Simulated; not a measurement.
## BP (F-43m):Mn_B, thermodynamic levels from a 54-atom cell

Aim: at which Fermi levels does Mn_B in BP (F-43m) change its charge? The model is a cell of 54 host atoms with 1 B taken out and 1 Mn put in.

Method: place-levels on r2SCAN runs: charge-transition levels and formation energies with image-charge correction and potential alignment at the atomic sites; PAW set soft_1.

**1. Set-up**

The cell holds 54 atoms: 26 B, 27 P and 1 Mn. Its edges and angles: a = 9.623 Å, b = 9.623 Å, c = 9.623 Å, α = 60.0°, β = 60.0°, γ = 60.0°. It derives from BP (space group F-43m). Nearest the centre at fractional (0.667, 0.333, 0.667): Mn47 at 0.00 Å, P22 at 1.96 Å, P40 at 1.96 Å, P24 at 1.96 Å, P28 at 1.96 Å, B41 at 3.21 Å, B35 at 3.21 Å, B29 at 3.21 Å.

Known beforehand: the electronic dielectric constant, 9.31, and the static one, 9.42, computed on the host (DFPT, PBEsol, on the r2SCAN cell), and a cell off the functional's own equilibrium shifts the ionic part.

The cell's shortest repeat is 9.6 Å.

**2. What was run first**

Levels follow from differences of total energies between charge states, each relaxed by itself.

Random displacements of about 0.05 Å break the site symmetry at the start, so that the relaxation can reach a distorted minimum if there is one. Forces are taken on a 2×2×2 shifted mesh. The cell holds 2 electrons more than the neutral one, with a uniform background that keeps it neutral on the whole.

The sampling was tested on the host first: at the k-points planned (1x1x1 shifted 0.25 0.25 0.25) its energy lies 0.152 eV an atom from the dense-mesh value, so the final energies take a denser sampling.

One state's input; the others differ in charge, spin, start and seed, and in occupations where the table says so.

File qm2.relax/input.yaml:

```yaml
crystal:
  lattice:
    - [0.0, 6.80455623, 6.80455623]
    - [6.80455623, 0.0, 6.80455623]
    - [6.80455623, 6.80455623, 0.0]
  atoms:
    - { symbol: B, position: [0.0, 0.0, 0.0] }
    - { symbol: P, position: [0.25, 0.25, 0.25] }
[... 2 atom lines left out ...]
    - { symbol: B, position: [0.0, 0.0, 0.66666667] }
    - { symbol: P, position: [0.25, 0.25, 0.91666667] }
[... 2 atom lines left out ...]
    - { symbol: B, position: [0.0, 0.33333333, 0.33333333] }
    - { symbol: P, position: [0.25, 0.58333333, 0.58333333] }
    - { symbol: B, position: [0.0, 0.33333333, 0.66666667] }
[... 10 atom lines left out ...]
    - { symbol: P, position: [0.58333333, 0.25, 0.58333333] }
[... 1 atom line left out ...]
    - { symbol: P, position: [0.58333333, 0.25, 0.91666667] }
    - { symbol: B, position: [0.33333333, 0.33333333, 0.0] }
    - { symbol: P, position: [0.58333333, 0.58333333, 0.25] }
[... 1 atom line left out ...]
    - { symbol: P, position: [0.58333333, 0.58333333, 0.58333333] }
    - { symbol: B, position: [0.33333333, 0.33333333, 0.66666667] }
[... 5 atom lines left out ...]
    - { symbol: B, position: [0.33333333, 0.66666667, 0.66666667] }
[... 1 atom line left out ...]
    - { symbol: B, position: [0.66666667, 0.0, 0.0] }
[... 2 atom lines left out ...]
    - { symbol: P, position: [0.91666667, 0.25, 0.58333333] }
    - { symbol: B, position: [0.66666667, 0.0, 0.66666667] }
[... 1 atom line left out ...]
    - { symbol: B, position: [0.66666667, 0.33333333, 0.0] }
[... 1 atom line left out ...]
    - { symbol: B, position: [0.66666667, 0.33333333, 0.33333333] }
[... 1 atom line left out ...]
    - { symbol: Mn, position: [0.66666667, 0.33333333, 0.66666667] }
[... 3 atom lines left out ...]
    - { symbol: B, position: [0.66666667, 0.66666667, 0.33333333] }
[... 1 atom line left out ...]
    - { symbol: B, position: [0.66666667, 0.66666667, 0.66666667] }
    - { symbol: P, position: [0.91666667, 0.91666667, 0.91666667] }
  host:
    repeats: [3, 3, 3]
    atoms:
      - { symbol: B, position: [0.0, 0.0, 0.0] }
      - { symbol: P, position: [0.75, 0.75, 0.75] }
total_charge: -2
basis:
  ecutwfc: 500
  xc_grid: 2
hamiltonian:
  xc: r2scan
  pseudopotentials: { kind: paw, paw: { folder: soft_1 } }
kpoints:
  mp_grid: { grid: [2, 2, 2], shift: [0.5, 0.5, 0.5] }
scf:
  occupations: { method: fixed }
  max_iter: 80
output:
  forces: true
  charged_corrections:
    epsilon: 9.31
    static_epsilon: 9.42
    defect_position: [0.666667, 0.333333, 0.666667]
relax:
  f_tol: 0.02
  max_steps: 80
  random_displacement: { amplitude: 0.05, seed: 1775 }
checkpoint:
  write: "../qm2.relax.run"
  compress: false
  write_wavefunctions: true
  write_every: 100000
```

Command:

```console
> dft run input.yaml --threads 4 --pin off --max-ram 7536MiB --backend cpu --events-out ev --progress --plain --runs-dir out
```

The run of this state that the levels use, under r2SCAN:

File qm2.point/input.yaml:

```yaml
crystal:
  checkpoint: "../qm2.relax.run"
  host: checkpoint
total_charge: -2
basis:
  ecutwfc: 500
  xc_grid: 2
hamiltonian:
  xc: r2scan
  pseudopotentials: { kind: paw, paw: { folder: soft_1 } }
kpoints:
  mp_grid: { grid: [2, 2, 2], shift: [0.5, 0.5, 0.5] }
scf:
  occupations: { method: fixed }
  max_iter: 80
output:
  forces: true
  eigenvalues: true
  charged_corrections:
    epsilon: 9.31
    static_epsilon: 9.42
    defect_position: [0.666667, 0.333333, 0.666667]
  eigenstates: { localisation: true }
  populations: true
  band_densities: [{ bands: [v1, v1] }, { bands: [c1, c1] }]
  write_density: true
  write_potential: true
  volumetric_format: npy
  elf: true
checkpoint:
  read: "../qm2.relax.run"
  write: "../qm2.point.run"
  compress: false
  write_wavefunctions: false
  write_every: 100000
```

Relaxations under r2SCAN at a 2×2×2 shifted mesh; times on 4 threads of Arm Neoverse V1, shared host:

```
charge  moment (μB)  occupations    outcome  steps  largest displacement against the far atoms (Å)     time
    −2            0        fixed  converged      5                                            0.14  3.5 min
    −2            4        fixed  converged      5                                            0.22    7 min
    −2            2        fixed  converged      8                                            0.22   10 min
    −1            1        fixed  converged      4                                            0.13  5.6 min
    −1            5        fixed  converged      4                                            0.21  5.8 min
    −1            3        fixed  converged      9                                            0.24   17 min
     0            0        fixed  converged      4                                            0.14  2.9 min
     0            4        fixed  converged      8                                            0.26  9.3 min
     0            2        fixed  converged      5                                            0.18  8.6 min
    +1            1        fixed  converged      5                                            0.19  9.3 min
    +1            3        fixed  converged      5                                            0.23  6.6 min
```

Single points under r2SCAN at a 2×2×2 shifted mesh; times on 4 threads of Arm Neoverse V1, shared host:

```
charge  moment (μB)  occupations    outcome  time
    −2            0        fixed  converged  31 s
    −2            4        fixed  converged  62 s
    −2            2        fixed  converged  60 s
    −1            1        fixed  converged  71 s
    −1            5        fixed  converged  61 s
    −1            3        fixed  converged  62 s
     0            0        fixed  converged  30 s
     0            4        fixed  converged  64 s
     0            2        fixed  converged  58 s
    +1            1        fixed  converged  58 s
    +1            3        fixed  converged  70 s
```

Distances (Å) from Mn47 to the nearest atoms after relaxation with r2SCAN:

```
charge  moment (μB)      1.      2.      3.      4.      5.      6.
    −2            0  P 2.08  P 2.08  P 2.08  P 2.09  B 3.18  B 3.18
    −2            4  P 2.15  P 2.16  P 2.16  P 2.16  B 3.21  B 3.21
    −2            2  P 2.09  P 2.09  P 2.09  P 2.09  B 3.18  B 3.18
    −1            1  P 2.09  P 2.09  P 2.09  P 2.09  B 3.21  B 3.22
    −1            5  P 2.18  P 2.18  P 2.18  P 2.18  B 3.24  B 3.24
    −1            3  P 2.13  P 2.13  P 2.14  P 2.14  B 3.15  B 3.18
     0            0  P 2.10  P 2.10  P 2.10  P 2.10  B 3.23  B 3.23
     0            4  P 2.17  P 2.18  P 2.19  P 2.19  B 3.20  B 3.20
     0            2  P 2.13  P 2.13  P 2.13  P 2.14  B 3.21  B 3.22
    +1            1  P 2.13  P 2.14  P 2.14  P 2.14  B 3.21  B 3.22
    +1            3  P 2.18  P 2.18  P 2.18  P 2.19  B 3.22  B 3.22
```

**3. Placing the levels, r2SCAN**

A charged cell interacts with its images and the background, and its potential has another zero than the host's. place-levels removes the first by a point-charge model, screened by the static dielectric constant since the ions have relaxed around the charge, and the second by comparing potentials at atoms far from the defect.

The host is a run of the defect-free crystal in the same cutoffs, grids and k-points, so that basis and sampling errors cancel in part in the differences. The host is run in a cell of 2 atoms on a matching mesh. Its band edges are searched through the zone by a band path, so the gap is smaller than, or equal to, that on the mesh. Chemical potentials are energies per atom of B (alpha-rhombohedral (B12)) and Mn (gamma-Mn, layered antiferromagnet), run with the same functional and cutoff.

File levels.point.yaml:

```yaml
host:
  run: host.point.run
states: [qm2.point.run, qm2_M4.point.run, qm2_M2.point.run, qm1_M1.point.run, qm1_M5.point.run, qm1_M3.point.run, q0.point.run, q0_M4.point.run, q0_M2.point.run, qp1_M1.point.run, qp1_M3.point.run]
geometry_from:
  qm2.point.run: qm2.relax.run
  qm2_M4.point.run: qm2_M4.relax.run
  qm2_M2.point.run: qm2_M2.relax.run
  qm1_M1.point.run: qm1_M1.relax.run
  qm1_M5.point.run: qm1_M5.relax.run
  qm1_M3.point.run: qm1_M3.relax.run
  q0.point.run: q0.relax.run
  q0_M4.point.run: q0_M4.relax.run
  q0_M2.point.run: q0_M2.relax.run
  qp1_M1.point.run: qp1_M1.relax.run
  qp1_M3.point.run: qp1_M3.relax.run
  host.point.run: host.relax.run
chemical_potentials:
  B:
    energy: -156.554104
    dataset: <sha256 of the dataset>
  Mn:
    energy: -3903.948704
    dataset: "<sha256 of the dataset>"
epsilon: 9.31
static_epsilon: 9.42
vertical:
  - { from: qm2.point.run, to: qm2.point_neutral.run }
  - { from: qm2_M4.point.run, to: qm2_M4.point_neutral.run }
  - { from: qm2_M2.point.run, to: qm2_M2.point_neutral.run }
  - { from: qm1_M1.point.run, to: qm1_M1.point_neutral.run }
  - { from: qm1_M5.point.run, to: qm1_M5.point_neutral.run }
  - { from: qm1_M3.point.run, to: qm1_M3.point_neutral.run }
  - { from: qp1_M1.point.run, to: qp1_M1.point_neutral.run }
  - { from: qp1_M3.point.run, to: qp1_M3.point_neutral.run }
```

Command:

```console
> dft place-levels levels.point.yaml -- --threads 4 --pin off --max-ram 7536MiB
```

Numbers of over 12 decimals in the logs are rounded to 6 here.

The program printed:

```text
[... repeated set-up lines and file paths are left out, and long positions are rounded to six places ...]
(+1/0) 0.114 eV above the valence edge, 1.294 eV under the conduction edge
(0/-1) 1.424 eV above the valence edge (+1.481 eV without the band-filling correction), in the conduction band; not on the lower envelope
(-1/-2) 1.407 eV above the valence edge (+2.210 eV without the band-filling correction), 0.000 eV under the conduction edge; not on the lower envelope
[...]
of vertical[3].from (qm1_M1.point.run): stability_check_not_made
  of vertical[4].from (qm1_M5.point.run): stability_check_not_made; [...]
  of vertical[5].from (qm1_M3.point.run): its moments are held at its close (magnetization.spin_locking), by a field of 0.099 eV a Bohr magneton, and its energy and levels are of the state that this holds: a run that lets them go can end lower; [...]
  of vertical[6].from (qp1_M1.point.run): stability_check_not_made
  of vertical[7].from (qp1_M3.point.run): stability_check_not_made
```

It took 1.3 s on 4 threads of Arm Neoverse V1, shared host.

Levels between the charges placed, in eV above the valence top:

```
        gap (eV)  (+1/0)  (0/−1)  (−1/−2)
r2SCAN      1.41    0.11    1.42     1.41
```

Corrections by state:

```
charge  moment (μB)  image terms and alignment (eV)  band filling (eV)  ε used  over the lowest of its charge, as the program ranks them, band filling apart (eV)
    +1          3.0                           0.425                  -    9.42                                                                              0.000
     0          0.0                           0.000                  -       -                                                                              0.000
    −1          1.0                           0.028             -0.058    9.42                                                                              0.000
    −2          0.0                           0.433             -0.860    9.42                                                                              0.000
    +1          1.0                           0.414                  -    9.42                                                                              0.128
     0          4.0                           0.000                  -       -                                                                              0.401
     0          2.0                           0.000                  -       -                                                                              0.458
    −1          5.0                          -0.010                  -    9.42                                                                              0.127
    −1          3.0                           0.013                  -    9.42                                                                              0.378
    −2          2.0                           0.462                  -    9.42                                                                              0.076
    −2          4.0                           0.391                  -    9.42                                                                              0.113
```

The charged structures listed were also run neutral, and place-levels reads from each pair, by the potential or the spins, how wide the charge is by which they differ; that can be the carrier of either run.

```
charge  rms radius (Å)  spread where it is widest against the cell (Å)  wide from (Å)  reading
    +1             1.3                                            0.75           1.36   narrow
    −1             2.2                                            1.30           1.36   narrow
    −2             2.8                                            1.64           1.36     wide
```

The neutral runs of these pairs need not share the spin of the lowest neutral state, and very wide values only mean spread over the cell.

From the program's caveats on the states, each cut to its opening words:

- charge +1 (3 μB): its alignment with the host at atomic sites is doubtful: the mean over the far sites moves by -0.0909 eV from their farther parts to their nearer, more than [...]
- charge +1 (3 μB), −1 (1 μB), +1 (1 μB), 0 (4 μB), 0 (2 μB), −1 (5 μB), −1 (3 μB), −2 (2 μB), −2 (4 μB): flagged: stability check not made
- charge −1 (1 μB): a band-filling correction moves a carrier to the host's band edge, which changes its energy by -0.058 eV
- charge −1 (1 μB): its alignment with the host at atomic sites is doubtful: the mean over the far sites moves by +0.1072 eV from their farther parts to their nearer, more than [...]
- charge −2, −1 (3 μB): it parts from the run at its places by a charge that spreads by about 1.6 Å along one vector (1.4 Å or more is wide), by its potential at epsilon 9.31, taken [...]
- charge −2: a band-filling correction moves a carrier to the host's band edge, which changes its energy by -0.860 eV
- charge −2: its alignment with the host at atomic sites is doubtful: the mean over the far sites moves by +0.1459 eV from their farther parts to their nearer, more than [...]
- charge +1 (1 μB): its alignment with the host at atomic sites is doubtful: the mean over the far sites moves by -0.1076 eV from their farther parts to their nearer, more than [...]
- charge 0 (4 μB), −1 (3 μB): filled levels lie above empty ones at the fixed electron count
- charge 0 (2 μB): its moments are held at its close (magnetization.spin_locking), by a field of 0.034 eV a Bohr magneton, and its energy and levels are of the state that this [...]
- charge −1 (5 μB): it parts from the run at its places by a charge that spreads by about 1.7 Å along one vector (1.4 Å or more is wide), by its potential at epsilon 9.31, taken [...]
- charge −1 (5 μB): its alignment with the host at atomic sites is doubtful: the mean over the far sites moves by +0.1778 eV from their farther parts to their nearer, more than [...]
- charge −1 (3 μB): its alignment with the host at atomic sites is doubtful: the mean over the far sites moves by +0.1300 eV from their farther parts to their nearer, more than [...]
- charge −1 (3 μB): its moments are held at its close (magnetization.spin_locking), by a field of 0.099 eV a Bohr magneton, and its energy and levels are of the state that this [...]

The host's formation energy from the elements is -0.484 eV per atom; it sets how far the chemical potentials can move.

Limit set by the element alone; other compounds of these elements are not counted. Chemical potentials from the elements' reference states: B 0.00 eV, P -0.97 eV, Mn 0.00 eV. Formation energy by charge state (B-rich; gap 1.41 eV):

```
charge  at valence top (eV)  at conduction bottom (eV)  correction included (eV)
    +1                 3.11                       4.52                      0.42
     0                 3.23                       3.23                      0.00
    −1                 4.65                       3.24                     -0.03
    −2                 6.06                       3.24                     -0.43
```

```
Fermi level (eV)  lowest formation energy (eV)
            0.00                          3.11
            0.13                          3.23
            0.26                          3.23
            0.38                          3.23
            0.51                          3.23
            0.64                          3.23
            0.77                          3.23
            0.90                          3.23
            1.02                          3.23
            1.15                          3.23
            1.28                          3.23
            1.41                          3.23
```

Limit set by the element alone; other compounds of these elements are not counted. Chemical potentials from the elements' reference states: P 0.00 eV, B -0.97 eV, Mn 0.00 eV. Formation energies (P-rich), with the Fermi level at the valence top and at the conduction bottom (gap 1.41 eV):

```
charge  at valence top (eV)  at conduction bottom (eV)  correction included (eV)
    +1                 2.14                       3.55                      0.42
     0                 2.26                       2.26                      0.00
    −1                 3.68                       2.27                     -0.03
    −2                 5.09                       2.27                     -0.43
```

Fermi level (eV), lowest formation energy (eV) and a bar from the least value:
```
     0.00       2.14 
     0.13       2.26 ##############################
     0.26       2.26 ##############################
     0.38       2.26 ##############################
     0.51       2.26 ##############################
     0.64       2.26 ##############################
     0.77       2.26 ##############################
     0.90       2.26 ##############################
     1.02       2.26 ##############################
     1.15       2.26 ##############################
     1.28       2.26 ##############################
     1.41       2.26 ##############################
```

**4. Results**

```json
{
  "gap of the host": "1.41 eV (r2SCAN)",
  "level (plus 1/0)": "0.11 eV above the valence top",
  "level (0/minus 1)": "1.42 eV above the valence top, past the conduction bottom, not a change between lowest states (1.48 eV above the valence top without the band-filling term)",
  "level (minus 1/minus 2)": "1.41 eV above the valence top, at the conduction bottom, not a change between lowest states (2.21 eV above the valence top without the band-filling term)",
  "lowest of the charges placed, just above the valence top (0.02 eV)": "+1",
  "lowest of the charges placed, just below the conduction bottom (0.02 eV)": "0",
  "lowest formation energy at mid-gap of the charges run, B-rich": "3.23 eV",
  "lowest formation energy at mid-gap of the charges run, P-rich": "2.26 eV"
}
```

Of the charges placed (−2, −1, 0 and +1), the lowest changes at 0.11 eV (+1/0) above the valence top, in a gap of 1.41 eV. (+1/0) lies nearer to a band edge than the share of the finite-size correction in it (0.42 eV), and that correction holds for a localised charge alone. (+1/0) lies 0.11 eV from a band edge, less than the doubt on such levels. Charges above +1 were not placed, so these runs say nothing of levels that involve them. States placed: +1 at 3 μB and 1 μB; 0 at 0 μB, 4 μB and 2 μB; −1 at 1 μB, 5 μB and 3 μB; −2 at 0 μB, 2 μB and 4 μB. Other spin states or structures, where not listed, weren't placed. The program finds carriers beyond a band edge of the host and adds a band-filling term at charge −2 (-0.86 eV) and −1 (-0.06 eV); steps to such a charge show no bound level, and a defect level inside a band would be read the same way. Mn is taken at its element; compounds, which aren't counted here, bound the chemical potentials and would shift these formation energies. The program doubts the alignment of potentials for at least one state, a sign that the cell is small. Limits: r2SCAN makes the gap too small and tends to spread out bound carriers.

[Logs are printed without paths, hosts, clocks, repeated set-up lines and the standing remarks that a program may print on its own settings, such as how far it seeks lower states.]

[Hosts, paths, dates, database ids (printed as entryN), source tags and the programs' standing remarks are cut or masked in the printed files.]

[Where a table of states has a column of steps, it counts the stored structures, which are thinned; the runs took as many ionic steps or more.]

[A defect's name tells the site on which it was built; relaxed atoms can leave that site.]

[For some hosts the program warned that the k-mesh of the response run may be too coarse for force constants and the static dielectric constant; such warnings are not shown here.]
